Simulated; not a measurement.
## From HSE06 to G0W0: Bi2Te3 (Tellurobismuthite)

How far does one-shot GW move the HSE06 gap of Bi2Te3 (Tellurobismuthite)?

Main program and level: unnamed code; HSE06, then G0W0 on it, plane waves, PAW.

**Experimental background.**

- Gap 170 meV: fundamental gap, upper end of quoted experimental range; earlier experiments; bulk crystal (quoted in “Bulk Band Structure of Bi2Te3”, 2014, arxiv:1403.3050).

- Gap 145 meV: indirect bulk gap, separation between bulk valence band and bulk conduction band from ARPES; ARPES (He I, 21.2 eV); 300 K; film (10 quintuple layer MBE film, air-exposed for 5 min so that the conduction band is occupied) on BaF2 (111) (“Intrinsic conduction through topological surface states of insulating Bi2Te3 epitaxial thin films”, 2014, arxiv:1410.1356).

- Gap 175 ± 10 meV: direct gap in the mirror planes; Landau level spectroscopy, quoted from earlier work; film (quoted in “Electronic band structure of Sb2Te3”, 2023, arxiv:2312.07402).

- Gap 0.15 eV: experimental band gap, approximate, quoted from earlier work; bulk crystal (quoted in “Free-electron creation at the 60° twin boundary in Bi2Te3”, 2016, pmc:4990697).

- Gap 0.14 eV: indirect optical gap from Tauc plot; FTIR optical absorption; 300 K; ceramic (individual Bi2Te3) (“Metavalently bonded tellurides: the essence of improved thermoelectric performance in elemental Te”, 2024, pmc:11014947).

This is a selection; 1 further report is not listed.

Most raw output is cut from this account.

In doubt: masses and optical values from hybrid runs of this build are listed as unsure (step 3), which bears on the screening that GW takes from such a start.

## Step 1: The structure

The structure is trigonal, space group R-3m (No. 166). Conventional cell: a = 4.386 Å, b = 4.386 Å, c = 30.497 Å, α = 90.00°, β = 90.00°, γ = 120.00°. Nearest to Bi lie 6 Te at 3.07 to 3.25 Å. Te has 6 Bi at 3.25 Å nearest. Nearest to Te lie 3 Bi at 3.07 Å. Farther neighbours and most contacts between anions are not listed.

Structure file:

```cif
data_structure
_symmetry_space_group_name_H-M 'P 1'
_symmetry_Int_Tables_number 1
_cell_length_a 10.4763
_cell_length_b 10.4763
_cell_length_c 10.4763
_cell_angle_alpha 24.166
_cell_angle_beta 24.166
_cell_angle_gamma 24.166
_cell_volume 169.36
loop_
_atom_site_label
_atom_site_type_symbol
_atom_site_fract_x
_atom_site_fract_y
_atom_site_fract_z
_atom_site_occupancy
Bi1 Bi 0.40000 0.40000 0.40000 1
Bi2 Bi 0.60000 0.60000 0.60000 1
Te3 Te 0.00000 0.00000 0.00000 1
Te4 Te 0.20950 0.20950 0.20950 1
Te5 Te 0.79050 0.79050 0.79050 1
```

The cell and positions come from the Crystallography Open Database and are kept as given unless a step says otherwise. Spin-orbit coupling is left out unless a step names it. The default PAW set here is soft_2. Its files were made with PBE.

## Step 2: The starting point: HSE06

HSE06 mixes in a quarter of exact exchange at short range. Exchange couples all pairs of k points, which makes a full band path dear, so levels are read on the mesh and at chosen points.

This step: DFT, HSE06, plane waves, PAW.

Input file input.yaml:

```yaml
crystal:
  lattice:
    - [2.193, 1.2661291403, 10.1656666667]
    - [-2.193, 1.2661291403, 10.1656666667]
    - [0.0, -2.5322582807, 10.1656666667]
  atoms:
    - { symbol: Bi, position: [0.4, 0.4, 0.4] }
    - { symbol: Bi, position: [0.6, 0.6, 0.6] }
    - { symbol: Te, position: [0.0, 0.0, 0.0] }
    - { symbol: Te, position: [0.2095, 0.2095, 0.2095] }
    - { symbol: Te, position: [0.7905, 0.7905, 0.7905] }
kpoints:
  mp_grid: { grid: [4, 4, 4] }
  band_path:
    path:
      - [0.0, 0.0, 0.0]
      - [0.5, 0.5, 0.5]
      - [0.82299161, 0.17700839, 0.5]
      - [0.5, -0.17700839, 0.17700839]
      - [0.5, 0.0, 0.0]
      - [0.3385042, -0.3385042, 0.0]
      - [0.6614958, 0.0, 0.3385042]
      - [0.5, 0.0, 0.5]
    npoints: 1
hamiltonian:
  xc: hse06
scf:
  occupations: { method: fixed }
  n_extra_bands: 5
output:
  eigenvalues: true
```

Command:

```
$ dft run input.yaml --threads 3 --pin off --max-ram 92160MiB --backend cuda --events-out ev --progress --plain --runs-dir out --devices 1 --max-vram 13GiB  # rebuilt from the run's record
```

Elapsed: 32 s, on 1 × NVIDIA H100 80GB HBM3 (shared by 6 runs) with 3 threads of AMD EPYC 7R13 (Zen 3), shared host; peak memory 1.9 GiB.

Numbers from this step:

```yaml
gap: 0.6414 eV
valence_top_at: Γ
conduction_bottom_at: Γ
least_direct_gap: 0.6414 eV
exact_exchange_fraction: 0.25
```

The gap is direct, at Γ.

## Step 3: One-shot GW

Now the one-shot GW correction: screening in the RPA, then the self-energy of the levels asked for.

This step: G0W0 on HSE06, plane waves, PAW.

input.yaml, the sections that differ from step 2:

```yaml
kpoints:
  mp_grid: { grid: [4, 4, 4] }
scf:
  occupations: { method: fixed }
gw:
  n_empty_bands: 1087
  ecut_chi: 200.0
  qp_bands: [v2, c2]
  qp_kpoints: band_edges
  screening: { model: contour_deformation }
# crystal, hamiltonian: as in step 2
# output: removed
```

Elapsed: 5.3 min, on 1 × NVIDIA H100 80GB HBM3 (shared by 6 runs) with 3 threads; peak memory 5.2 GiB; 7.2 min of CPU time.

Numbers from this step:

```
bands summed                                 : 1126
RPA ε∞ on this mesh (eigenvalues)            : 25.73, 29.81, 29.81
plane waves in the screening matrix          : 1073
q-points in the mesh                         : 64
G0W0 gap on the mesh                         : 0.6575 eV
k of the valence top                         : 0, 0, 0
k of the conduction bottom                   : 0, 0, 0
starting gap on the mesh                     : 0.6414 eV
Z at the valence top                         : 0.7722
Z at the conduction bottom                   : 0.7870
least direct G0W0 gap on the computed points : 0.6575 eV
```

The gap on the mesh goes from 0.64 eV to 0.66 eV, a correction of +0.02 eV. Between the two edge states, bare exchange in place of the xc potential would open the gap by 3.19 eV, and correlation takes back 3.18 eV.

Limits: finite bands, cutoff and mesh; mesh may overstate the screening; no spin-orbit coupling. v1 is the top filled band, c1 the lowest empty one. The levels before and after the correction (eV, zero at the valence-band top of each column):

```csv
,conduction bottom,valence top
HSE06,0.64,0.00
G0W0,0.66,0.00
```

|  | level | occupation | energy (eV) |
| --- | --- | --- | --- |
| HSE06 | Γ v2 | 2 | -1.048 |
| HSE06 | Γ v1 | 2 | 0.000 |
| HSE06 | Γ c1 | 0 | 0.641 |
| HSE06 | Γ c2 | 0 | 0.927 |
| G0W0 | Γ v2 | 2 | -0.970 |
| G0W0 | Γ v1 | 2 | 0.000 |
| G0W0 | Γ c1 | 0 | 0.658 |
| G0W0 | Γ c2 | 0 | 0.979 |

How the two edges are built up, in eV (the quasiparticle level is the starting level plus Σx plus Σc less Vxc):

```csv
run,edge,start,Σx,Σc,Vxc,Z,QP
G0W0,valence top,9.07,-14.79,-0.04,-14.54,0.77,8.79
G0W0,conduction bottom,9.71,-9.69,-3.22,-12.64,0.79,9.45
```

For a hybrid start, Vxc holds its share of exact exchange.

## Step 4: Results

| Quantity | Value |
| --- | --- |
| HSE06 gap | 0.64 eV, direct |
| G0W0 gap on the mesh | 0.66 eV, from k = Γ to k = Γ |
| GW settings | 4×4×4 mesh, 1087 empty bands, screening to 200 eV |
| known limits | not at the basis limit; mesh may overstate the screening; no spin-orbit coupling |

The correction moves the gap on the mesh from 0.64 eV to 0.66 eV (+0.02 eV): the valence edge shifts by −0.28 eV and the conduction edge by −0.27 eV on the run's own scale. Z is 0.77 and 0.79 at the edges, as usual for well-defined quasiparticles. The GW step took 5.3 min, about 10 times the 32 s of the HSE06 step. Bands and cutoff are finite, so the gap is not at the basis limit. The miss can reach some tenths of an eV and take either sign; the mesh is an error of its own. Against experiment, by G0W0@HSE06: the gap of 0.66 eV lies +0.49 eV from the measured 170 meV (kind not stated, quoted 2014); the gap of 0.66 eV lies +0.51 eV from the measured 145 meV (indirect, 300 K, on BaF2 (111), 2014); the direct gap of 0.66 eV lies +0.48 eV from the measured 175 ± 10 meV (direct, quoted 2023); the gap of 0.66 eV lies +0.51 eV from the measured 0.15 eV (kind not stated, quoted 2016); the gap of 0.66 eV lies +0.52 eV from the measured 0.14 eV (indirect, 300 K, 2024). An exciton line or allowed optical edge lies below the quasiparticle gap by the binding energy; a forbidden edge can push the onset above it. The calculation has static nuclei and no excitons; a measured gap holds zero-point and thermal motion, which mostly lowers it. With atoms this heavy the missing spin-orbit coupling can matter too. Where an edge is built on 6p states of lead, bismuth or thallium, scalar-relativistic gaps usually stand too wide, by a few tenths to over one eV. The RPA ε∞ on this mesh reaches over 25; with a narrow direct gap a coarse mesh can overstate it, and the correction is then too small.

[Paths, hosts, dates, memory and timing lines, banners, echoed tables and standing remarks are left out of the program output.]

[Logs are printed without paths, hosts, clocks, repeated set-up lines and the standing remarks that a program may print on its own settings, such as how far it seeks lower states.]

[Runs of the session that timed out or met a known fault of the program may be left out.]

[Cells called generated may have been cut or substituted from an entry of the Crystallography Open Database or the Materials Project.]

[Hosts, paths, dates, database ids (printed as entryN), source tags and the programs' standing remarks are cut or masked in the printed files.]
